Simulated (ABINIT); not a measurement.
# A GW run on Selenium (P3_121, 3 atoms a cell) in ABINIT, with inputs changed

Aim: change inputs of a GW run on Selenium (P3_121, 3 atoms a cell) and see what moves.

Calculated with ABINIT 10.8.3; PBE and many-body steps on it, plane waves.

This is a report of a sequence of runs, with most program output left out.

### 1. Starting point

Symmetry: P3_121, No. 152, trigonal system. The conventional cell has a = 4.366 Å, b = 4.366 Å, c = 4.954 Å, α = 90.00°, β = 90.00°, γ = 120.00°. Se has 2 Se at 2.37 Å nearest.

Structure file:

```cif
data_structure
_symmetry_space_group_name_H-M 'P 1'
_symmetry_Int_Tables_number 1
_cell_length_a 4.3662
_cell_length_b 4.3662
_cell_length_c 4.9536
_cell_angle_alpha 90.000
_cell_angle_beta 90.000
_cell_angle_gamma 120.000
_cell_volume 81.78
loop_
_atom_site_label
_atom_site_type_symbol
_atom_site_fract_x
_atom_site_fract_y
_atom_site_fract_z
_atom_site_occupancy
Se1 Se 0.22540 0.00000 0.33333 1
Se2 Se 0.00000 0.22540 0.66667 1
Se3 Se 0.77460 0.77460 0.00000 1
```

The cell and positions come from the Crystallography Open Database and are kept as given unless a step says otherwise.

### 2. Screening, 3×3×2 mesh, 137 bands, screening to 152.4 eV

This step: ABINIT 10.8.3; RPA screening on PBE, plane waves, norm-conserving pseudopotentials.

The RPA dielectric matrix is built and inverted for each q.

Input file run.abi:

```
acell 3*1.0 Angstrom
rprim 
  4.366199999998 0.000000000000 0.000000000000
  -2.183099999999 3.781240118002 0.000000000000
  0.000000000000 0.000000000000 4.953600000000
ntypat 1
znucl 34
natom 3
typat 1 1 1
xred 
  0.225400000000 -0.000000000000 0.333333333333
  -0.000000000000 0.225400000000 0.666666666667
  0.774600000000 0.774600000000 0.000000000000
pp_dirpath "pseudos"
pseudos "Se.upf"
ecut 39
ngkpt 3 3 2
nshiftk 1
shiftk 0 0 0
kptopt 1
chksymbreak 0
istwfk *1
occopt 1
irdwfk 1
optdriver 3
nband 137
ecuteps 5.6
inclvkb 2
awtr 1
symchi 1
indata_prefix "in"
outdata_prefix "out"
tmpdata_prefix "tmp"
```

On the command line:

```bash
$ OMP_NUM_THREADS=1 mpirun -n 4 abinit run.abi > log
```

The job ended after 68 s (4 MPI ranks of Intel Xeon 6975P-C (Granite Rapids), shared host; peak memory 1.4 GiB; 4.4 min of CPU time).

This step gave:

```yaml
eps_infinity_with_local_fields_on_this_mesh_along_the_program_s_q_direction: 16.16
the_same_without_local_fields: 18.37
plasma_frequency: 28.45 eV
plane_waves_in_the_screening_matrix: 363
```

Local fields lower ε∞ by 12 %. On a Γ-centred mesh this coarse the value itself is usually too large, while a short band sum pulls it down.

### 3. Base

The self-energy is evaluated for the states that the input lists, and the levels follow from it, in one-shot runs by the linearised quasiparticle equation.

This step: G0W0 on PBE, plane waves, norm-conserving pseudopotentials.

Edit run.abi of step 2 so:

```diff
@@ -24,8 +24,17 @@
 irdwfk 1
-optdriver 3
+optdriver 4
 nband 137
+gwcalctyp 0
+ecutsigx 39
+symsigma 1
+nkptgw 2
+kptgw 
+  0.3333333333 0.3333333333 0.5000000000
+  0.0000000000 0.0000000000 0.0000000000
+bdgw 
+  23 27
+  22 26
 ecuteps 5.6
-inclvkb 2
-awtr 1
-symchi 1
+irdscr 1
+ppmodel 1
 indata_prefix "in"
```

Wall time 19 s (4 MPI ranks); peak memory 1.2 GiB; 67 s of CPU time.

Numbers from this step:

- G0W0 gap on the points computed: 1.999 eV
- starting gap on the mesh: 1.235 eV
- k of the valence top: 0.3333, 0.3333, 0.5
- k of the conduction bottom: 0.3333, 0.3333, 0.5
- Z at the valence top: 0.778
- Z at the conduction bottom: 0.783
- least direct G0W0 gap on the computed points: 1.999 eV

The gap on the mesh goes from 1.23 eV to 2.00 eV, a correction of +0.76 eV.

### 4. Coulomb singularity

Edit run.abi of step 3 so:

```diff
@@ -39,2 +39,3 @@
 ppmodel 1
+gw_icutcoul 3
 indata_prefix "in"
```

Elapsed: 20 s, on 4 MPI ranks; peak memory 1.2 GiB; 73 s of CPU time.

This step gave:

```yaml
g0w0_gap_on_the_points_computed: 1.990 eV
starting_gap_on_the_mesh: 1.235 eV
k_of_the_valence_top: 0.3333, 0.3333, 0.5
k_of_the_conduction_bottom: 0.3333, 0.3333, 0.5
z_at_the_valence_top: 0.784
z_at_the_conduction_bottom: 0.789
least_direct_g0w0_gap_on_the_computed_points: 1.990 eV
```

Against G0W0 in ABINIT (3×3×2 mesh, 137 bands, screening to 152.4 eV, Godby-Needs plasmon pole), the gap moves by −0.009 eV.

### 5. Side by side

Times are wall times on 4 MPI ranks of Intel Xeon 6975P-C (Granite Rapids), shared host, good to a factor of about two. A run's time includes the screening step that it read.

| run | mesh | bands | screening cutoff (eV) | DFT gap (eV) | gap on the mesh (eV) | direct (eV) | ε∞ used | time |
| --- | --- | --- | --- | --- | --- | --- | --- | --- |
| base | 3×3×2 | 137 | 152.4 | 1.235 | 1.999 | 1.999 | 16.16 | 87 s |
| Coulomb singularity | 3×3×2 | 137 | 152.4 | 1.235 | 1.990 | 1.990 | 16.16 | 88 s |

### 6. Results

```json
{
 "base": "1.999 eV",
 "Coulomb singularity": "1.990 eV",
 "known limits": "not at the basis limit; exchange with frozen shells missing; no spin-orbit coupling; coarse k mesh"
}
```

In words: Coulomb singularity: −0.009 eV against base (keys changed: gw_icutcoul). Bands and cutoff are finite, so the gap is not at the basis limit. The miss can reach some tenths of an eV and take either sign; the mesh is an error of its own. In the G0W0 runs levels were corrected at 2 k points alone, so a gap called «on the mesh» is the least over those, and an edge elsewhere would be missed. The 3×3×2 mesh is coarse for this cell, which bears on the long-range parts of exchange and screening. The norm-conserving file of at least one element keeps a d shell over frozen s and p shells of the same row. Exchange with those shells is missing from the self-energy, an error of 0.3 to 0.9 eV in cases checked, whose sign depends on which edge lies on those atoms. The many-body steps are scalar-relativistic: spin-orbit coupling is not in them.

[Paths, hosts, dates, memory and timing lines, banners, echoed tables and standing remarks are left out of the program output.]

[Logs are printed without paths, hosts, clocks, repeated set-up lines and the standing remarks that a program may print on its own settings, such as how far it seeks lower states.]

[Runs of the session that timed out or met a known fault of the program may be left out.]

[Hosts, paths, dates, database ids (printed as entryN), source tags and the programs' standing remarks are cut or masked in the printed files.]

[G0W0 gaps are taken among the corrected bands and points alone; a level outside them can change the order at an edge.]

[Where the unnamed code stands beside ABINIT at settings called matched, ABINIT's density can come from a denser mesh and the files from another edition; pairs whose starting gaps differed by over 0.03 eV were left out, so agreement reads better than it is.]
